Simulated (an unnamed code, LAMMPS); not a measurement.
**A ladder of settings on amorphous carbon (80 atoms)**

Aim: see how far forces, energy and pressure of amorphous carbon (80 atoms) move when the settings change, and what each change costs. A setting counts as converged where the r.m.s. difference of forces stays under 1 % of the r.m.s. force.

Program: the unnamed code. Level of theory: Kohn-Sham DFT, PBE, PAW (set soft_2), plane waves. Results are calculated unless marked as measured.

Report form: the programs' logs are mostly left out.

### 1. The starting structure

The cell holds 80 atoms: 80 C. Cell: a = 8.309 Å, b = 8.309 Å, c = 8.309 Å, α = 90.0°, β = 90.0°, γ = 90.0°. 80 atoms (80 C) placed at random at 2.78 g/cm³, melted at 5500 K for 10 ps at fixed volume with the Tersoff potential (Tersoff, Phys. Rev. B 39, 5566 (1989)). Quenched from 5500 K to 100 K at 10 K/ps and fixed volume, held 5 ps.

Limits known from the start: The quench rate of 10 K/ps is orders of magnitude faster than experiment, which tends to freeze in extra defects. The network of bonds at the start is that of the classical potential that made the cell, and needn't be the one that DFT or experiment would give.

### 2. How the cell was made

A classical potential supplies the starting structure, since it reaches far longer times than DFT.

This step: classical MD, Tersoff potential (Tersoff, Phys. Rev. B 39, 5566 (1989)) (LAMMPS 22 Jul 2025 - Update 4).

File in.lmp:

```
# melt-quench of C80
units metal
atom_style atomic
boundary p p p
region box block 0 8.3085 0 8.3085 0 8.3085
create_box 1 box
mass 1 12.0110   # C
create_atoms 1 random 80 776749 NULL overlap 1.39 maxtry 2000
pair_style tersoff
pair_coeff * * SiCGe.tersoff C
neigh_modify delay 0 every 1 check yes
thermo_style custom step time temp pe press density
thermo_modify norm yes
timestep 0.0005
thermo 100
min_style cg
minimize 1e-4 1e-4 200 2000
reset_timestep 0
velocity all create 5500 776750 mom yes dist gaussian
fix lim all nve/limit 0.05
fix lan all langevin 5500 5500 0.05 776751 zero yes
thermo 500
run 1000 post no
unfix lim
unfix lan
thermo 3333
fix md all nvt temp 5500 5500 0.05
run 20000 post no
unfix md
thermo 108000
fix md all nvt temp 5500 100 0.05
run 1080000 post no
unfix md
thermo 5000
fix md all nvt temp 100 100 0.05
run 10000 post no
unfix md
write_dump all custom glass.dump id type xs ys zs modify sort id
```

On the command line:

```sh
lmp -in in.lmp -log none -nocite
```

### 3. Plane-wave single point

The first run fixes the reference, at a cutoff of 420 eV.

File input.yaml:

```yaml
crystal:
  lattice:
    - [8.3085, 0.0, 0.0]
    - [0.0, 8.3085, 0.0]
    - [0.0, 0.0, 8.3085]
  atoms:
    - { symbol: C, position: [0.97058, 0.83133, 0.02511] }
    - { symbol: C, position: [0.16731, 0.21276, 0.61354] }
    - { symbol: C, position: [0.89583, 0.90562, 0.31571] }
    - { symbol: C, position: [0.79055, 0.4395, 0.76986] }
    - { symbol: C, position: [0.31404, 0.87385, 0.73783] }
    - { symbol: C, position: [0.93871, 0.02656, 0.59062] }
    - { symbol: C, position: [0.54711, 0.59791, 0.71746] }
    - { symbol: C, position: [0.03336, 0.15919, 0.33063] }
[... 68 atom lines left out ...]
    - { symbol: C, position: [0.89896, 0.05749, 0.41148] }
    - { symbol: C, position: [0.5987, 0.68228, 0.34856] }
    - { symbol: C, position: [0.3033, 0.53399, 0.43965] }
    - { symbol: C, position: [0.39955, 0.14829, 0.03482] }
kpoints:
  mp_grid: { grid: [2, 2, 2] }
hamiltonian:
  xc: pbe
scf:
  occupations: { method: fermi_dirac, width: 0.05 }
output:
  forces: true
  stress: true
  populations: true
  dos:
    method: { smearing: { sigma: 0.1 } }
    de: 0.1
    projected: { site_lists: { C: [C] } }
  eigenvalues: true
  write_density: true
  write_potential: true
  volumetric_format: npy
  elf: true
```

On the command line:

```sh
dft run input.yaml --threads 4 --pin off --max-ram 8192MiB --backend cpu --events-out ev --progress --plain --runs-dir out
```

Elapsed: 16 s, on 4 threads of AMD EPYC 9R45, shared host; peak memory 3.2 GiB; 60 s of CPU time.

Numbers from this run:

* free energy: -19999.2037 eV
* free energy per atom: -249.9900 eV/atom
* SCF cycles: 10
* pressure: -3.476 GPa
* r.m.s. force component: 1.286 eV/Å
* longest force: 4.137 eV/Å
* Fermi energy: 10.03 eV
* levels partly filled by over 2 per cent: 30
* spilling of the projection: 0.006815

The r.m.s. force component of 1.3 eV/Å and the pressure of -3.5 GPa set the scale for the differences below.

### 4. Dispersion D4

Semilocal functionals miss long-range dispersion, so a term for it is added. Such a term doesn't depend on the density, so the levels stay.

This step: Kohn-Sham DFT, PBE+D4, PAW (set soft_2), plane waves (unnamed code).

Changes to input.yaml since step 3:

```diff
@@ -11,2 +11,3 @@
   xc: pbe
+  dispersion: d4
 scf:
@@ -22,5 +23 @@
   eigenvalues: true
-  write_density: true
-  write_potential: true
-  volumetric_format: npy
-  elf: true
```

Elapsed: 16 s, on 4 threads; peak memory 3.2 GiB.

The program notes that the dispersion model switches parameters near this geometry.

Forces differ from the reference by 71 meV/Å r.m.s., 5.5 % of their size; the pressure by -3.6 GPa. The program warns that the dispersion model switches parameters near this geometry, so part of the change in forces and pressure may be an artefact.

### 5. K-mesh 3×3×3

Large cells are often run on few k-points; this run checks whether the reference had enough.

This step: Kohn-Sham DFT, PBE, PAW (set soft_2), plane waves (unnamed code).

input.yaml, the sections that differ from step 4:

```yaml
kpoints:
  mp_grid: { grid: [3, 3, 3] }
hamiltonian:
  xc: pbe
output:
  forces: true
  stress: true
  populations: intrinsic
  dos:
    method: { smearing: { sigma: 0.08 } }
    de: 0.1
    projected: { site_lists: { C: [C] } }
  eigenvalues: true
# crystal, scf: as in step 4
```

Run time: 43 s. Hardware: 4 threads; peak memory 3.6 GiB.

Forces differ from the reference by 31 meV/Å r.m.s., 2.4 % of their size, over a tolerance of 1 %; the energy by -0.23 meV/atom. It took 43 s and 10 cycles; the reference's time can't be set against it, since the two runs asked for unlike analyses. This is the tighter run, so the reference isn't converged in this setting (nor is this run shown to be).

### 6. Cutoff 500 eV

The basis is enlarged, to see how much basis error the reference still holds. It goes from 420 to 500 eV.

input.yaml, the sections that differ from step 5:

```yaml
kpoints:
  mp_grid: { grid: [2, 2, 2] }
output:
  forces: true
  stress: true
  populations: true
  dos:
    method: { smearing: { sigma: 0.08 } }
    de: 0.1
    projected: { site_lists: { C: [C] } }
  eigenvalues: true
basis:
  ecutwfc: "500 eV"
# crystal, hamiltonian, scf: as in step 5
```

Elapsed: 18 s, on 4 threads; peak memory 4 GiB; 71 s of CPU time.

Forces differ from the reference by 0.71 meV/Å r.m.s., 0.056 % of their size, well within a tolerance of 1 %; the energy by -2.8 meV/atom.

### 7. Support functions high

With localised support functions most steps grow linearly with size, though the diagonalisation grows faster unless the density matrix is cut; this run measures error and cost at this size. The level high gives here a grid of 48×48×48 points and a radius of 3.76 Å.

This step: Kohn-Sham DFT, PBE, PAW (set soft_2), localised support functions (high) (unnamed code).

input.yaml, the sections that differ from step 6:

```yaml
scf:
  occupations: { method: fermi_dirac, width: 0.05 }
  eigensolver: { kind: { support_functions: { accuracy: high } } }
  max_iter: 150
output:
  forces: true
  stress: true
  eigenvalues: true
# crystal, kpoints, hamiltonian: as in step 6
# basis: removed
```

Elapsed: 2.4 min, on 4 threads; peak memory 2.6 GiB; 9 min of CPU time.

The program notes that the band table was not solved further than the SCF left it and it switched symmetry off.

Keys that differ from the reference: support_functions.accuracy = "high" and scf.max_iter = 150.

Forces differ from the reference by 0.75 meV/Å r.m.s., 0.058 % of their size, well within a tolerance of 1 %; the energy by -3.6 meV/atom and the pressure by -0.029 GPa. It took 2.4 min and 18 cycles; the reference's time can't be set against it, since the two runs asked for unlike analyses.

### 8. Γ point alone

Dropping to Γ tests how far the cell itself samples the zone.

This step: Kohn-Sham DFT, PBE, PAW (set soft_2), plane waves (unnamed code).

input.yaml, the sections that differ from step 7:

```yaml
kpoints:
  mp_grid: { grid: [1, 1, 1] }
scf:
  occupations: { method: fermi_dirac, width: 0.05 }
output:
  forces: true
  stress: true
  populations: intrinsic
  dos:
    method: { smearing: { sigma: 0.1 } }
    de: 0.1
    projected: { site_lists: { C: [C] } }
  eigenvalues: true
# crystal, hamiltonian: as in step 7
```

Wall time 2.1 s (4 threads); peak memory 0.76 GiB.

Forces differ from the reference by 212 meV/Å r.m.s., 16 % of their size, far over a tolerance of 1 %; the energy by +14 meV/atom and the pressure by +0.44 GPa. The setting is coarser than the default on purpose.

### 9. Support functions medium

The cell is solved in localised support functions. The level medium gives here a grid of 48×48×48 points and a radius of 3.14 Å.

This step: Kohn-Sham DFT, PBE, PAW (set soft_2), localised support functions (medium) (unnamed code).

input.yaml, the sections that differ from step 8:

```yaml
kpoints:
  mp_grid: { grid: [2, 2, 2] }
scf:
  occupations: { method: fermi_dirac, width: 0.05 }
  eigensolver: { kind: { support_functions: { accuracy: medium } } }
  max_iter: 150
output:
  forces: true
  stress: true
  eigenvalues: true
# crystal, hamiltonian: as in step 8
```

It took 98 s on 4 threads; peak memory 1.8 GiB; 6.1 min of CPU time.

Keys that differ from the reference: support_functions.accuracy = "medium" and scf.max_iter = 150.

Forces differ from the reference by 0.83 meV/Å r.m.s., 0.065 % of their size, well within a tolerance of 1 %; the energy by -3.6 meV/atom and the pressure by -0.022 GPa. It took 98 s and 14 cycles; the reference's time can't be set against it, since the two runs asked for unlike analyses.

### 10. Cutoff 600 eV

The basis is enlarged, to see how much basis error the reference still holds. It goes from 420 to 600 eV.

This step: Kohn-Sham DFT, PBE, PAW (set soft_2), plane waves (unnamed code).

input.yaml, the sections that differ from step 9:

```yaml
scf:
  occupations: { method: fermi_dirac, width: 0.05 }
output:
  forces: true
  stress: true
  populations: true
  dos:
    method: { smearing: { sigma: 0.15 } }
    de: 0.1
    projected: { site_lists: { C: [C] } }
  eigenvalues: true
basis:
  ecutwfc: "600 eV"
# crystal, kpoints, hamiltonian: as in step 9
```

Run time: 26 s. Hardware: 4 threads; peak memory 5 GiB; 99 s of CPU time.

Forces differ from the reference by 0.68 meV/Å r.m.s., 0.053 % of their size, well within a tolerance of 1 %; the energy by -3.2 meV/atom. It took 26 s and 10 cycles; the reference's time can't be set against it, since the two runs asked for unlike analyses.

### 11. Own harder PAW set (820 eV)

The potentials are swapped, which tests an error that a higher cutoff doesn't remove. Both sets freeze the same number of core electrons. Besides, the cutoff goes from 420 to 820 eV.

This step: Kohn-Sham DFT, PBE, PAW (dft set), plane waves (unnamed code).

input.yaml, the sections that differ from step 10:

```yaml
hamiltonian:
  xc: pbe
  pseudopotentials: { kind: paw, source: dft }
output:
  forces: true
  stress: true
  populations: true
  dos:
    method: { smearing: { sigma: 0.1 } }
    de: 0.1
    projected: { site_lists: { C: [C] } }
  eigenvalues: true
# crystal, kpoints, scf: as in step 10
# basis: removed
```

Elapsed: 38 s, on 4 threads; peak memory 6.6 GiB.

Keys that differ from the reference: hamiltonian.pseudopotentials.kind = "paw" and hamiltonian.pseudopotentials.source = "dft".

Forces differ from the reference by 1.6 meV/Å r.m.s., 0.13 % of their size; the pressure by -0.039 GPa. It took 38 s and 12 cycles; the reference's time can't be set against it, since the two runs asked for unlike analyses.

### 12. Another try, on a changed input

The input is spoilt on purpose; the run shows how that looks.

This step: Kohn-Sham DFT, PBE, PAW (set soft_2), plane waves (unnamed code).

File input.yaml:

```yaml
crystal:
  lattice:
    - [8.3085, 0.0, 0.0]
    - [0.0, 8.3085, 0.0]
    - [0.0, 0.0, 8.3085]
  atoms:
    - { symbol: Xx, position: [0.97058, 0.83133, 0.02511] }
    - { symbol: C, position: [0.16731, 0.21276, 0.61354] }
    - { symbol: C, position: [0.89583, 0.90562, 0.31571] }
    - { symbol: C, position: [0.79055, 0.4395, 0.76986] }
    - { symbol: C, position: [0.31404, 0.87385, 0.73783] }
    - { symbol: C, position: [0.93871, 0.02656, 0.59062] }
    - { symbol: C, position: [0.54711, 0.59791, 0.71746] }
    - { symbol: C, position: [0.03336, 0.15919, 0.33063] }
[... 68 atom lines left out ...]
    - { symbol: C, position: [0.89896, 0.05749, 0.41148] }
    - { symbol: C, position: [0.5987, 0.68228, 0.34856] }
    - { symbol: C, position: [0.3033, 0.53399, 0.43965] }
    - { symbol: C, position: [0.39955, 0.14829, 0.03482] }
kpoints:
  mp_grid: { grid: [2, 2, 2] }
hamiltonian:
  xc: pbe
scf:
  occupations: { method: fermi_dirac, width: 0.05 }
  max_iter: 80
output:
  forces: true
```

It took 0.02 s on 4 threads; peak memory 0.027 GiB.

The run ended with an error.

The program's message: “Error: YAML parse error: error: line 7 column 17: `Xx` is not an element symbol (H … Og, case-exact)”

The fault in the input: an unknown element (crystal.atoms[0].symbol = "Xx"). The fix is to type the element's symbol rightly.

### 13. Other settings

Changed here: scf.convergence.dr2_threshold = 1e-05 and scf.initial_density.chi_scale = 0.1.

File input.yaml:

```yaml
crystal:
  lattice:
    - [8.3085, 0.0, 0.0]
    - [0.0, 8.3085, 0.0]
    - [0.0, 0.0, 8.3085]
  atoms:
    [... the 80 atom lines of step 3 ...]
kpoints:
  mp_grid: { grid: [2, 2, 2] }
hamiltonian:
  xc: pbe
scf:
  occupations: { method: fermi_dirac, width: 0.05 }
  initial_density: { chi_scale: 0.1 }
  convergence: { dr2_threshold: 1.0e-05 }
output:
  forces: true
  stress: true
  populations: true
  dos:
    method: { smearing: { sigma: 0.08 } }
    de: 0.1
    projected: { site_lists: { C: [C] } }
  eigenvalues: true
```

The job ended after 16 s (4 threads; peak memory 3.2 GiB; 61 s of CPU time).

The program notes that the SCF threshold is loose for forces and the SCF threshold is loose for the stress.

Forces differ from the reference by 0.099 meV/Å r.m.s., 0.0077 % of their size, well within a tolerance of 1 %.

### 14. All settings compared

Each row is set against the plane-wave reference (Kohn-Sham DFT, PBE, PAW (set soft_2), plane waves; r.m.s. force component 1.29 eV/Å). Energies are set beside the reference only for runs with its functional, potentials and electron count. The program adds a Pulay correction for the finite basis to its stress, so pressure follows the cutoff otherwise than in a code without one. Times are for 4 threads of AMD EPYC 9R45, shared host. The reference's time includes the DOS, ELF and grids, which some other runs skip.

```csv
run,"Δ force, r.m.s. (meV/Å)",share of r.m.s. force (%),Δ energy (meV/atom),Δ pressure (GPa),cycles,time,host memory (GiB)
reference,-,-,-,-,10,16 s,3.2
dispersion D4 ‡,70.8,5.51,-,-3.62,10,16 s,3.2
k-mesh 3×3×3,31.0,2.41,-0.232,-0.007,10,43 s,3.6
cutoff 500 eV,0.714,0.0555,-2.83,0.0124,10,18 s,4.0
support functions high,0.75,0.0583,-3.58,-0.029,18,2.4 min,2.6
Γ point alone,212,16.5,14.3,0.444,8,2.1 s,0.76
support functions medium,0.833,0.0648,-3.58,-0.0225,14,98 s,1.8
cutoff 600 eV,0.684,0.0532,-3.16,-0.0095,10,26 s,5.0
own harder PAW set (820 eV),1.65,0.128,-,-0.0386,12,38 s,6.6
scf.convergence.dr2_threshold = 1e-05 and scf.initial_density.chi_scale = 0.1,0.099,0.0077,0,5.0e-4,9,16 s,3.2
```

‡ The program warns that the dispersion model switches parameters near this geometry, so part of these differences may be an artefact.

(Continued in part 2 of 2.)

[Logs are printed without paths, hosts, clocks, repeated set-up lines and the standing remarks that a program may print on its own settings, such as how far it seeks lower states.]

[Hosts, paths, dates, database ids (printed as entryN), source tags and the programs' standing remarks are cut or masked in the printed files.]
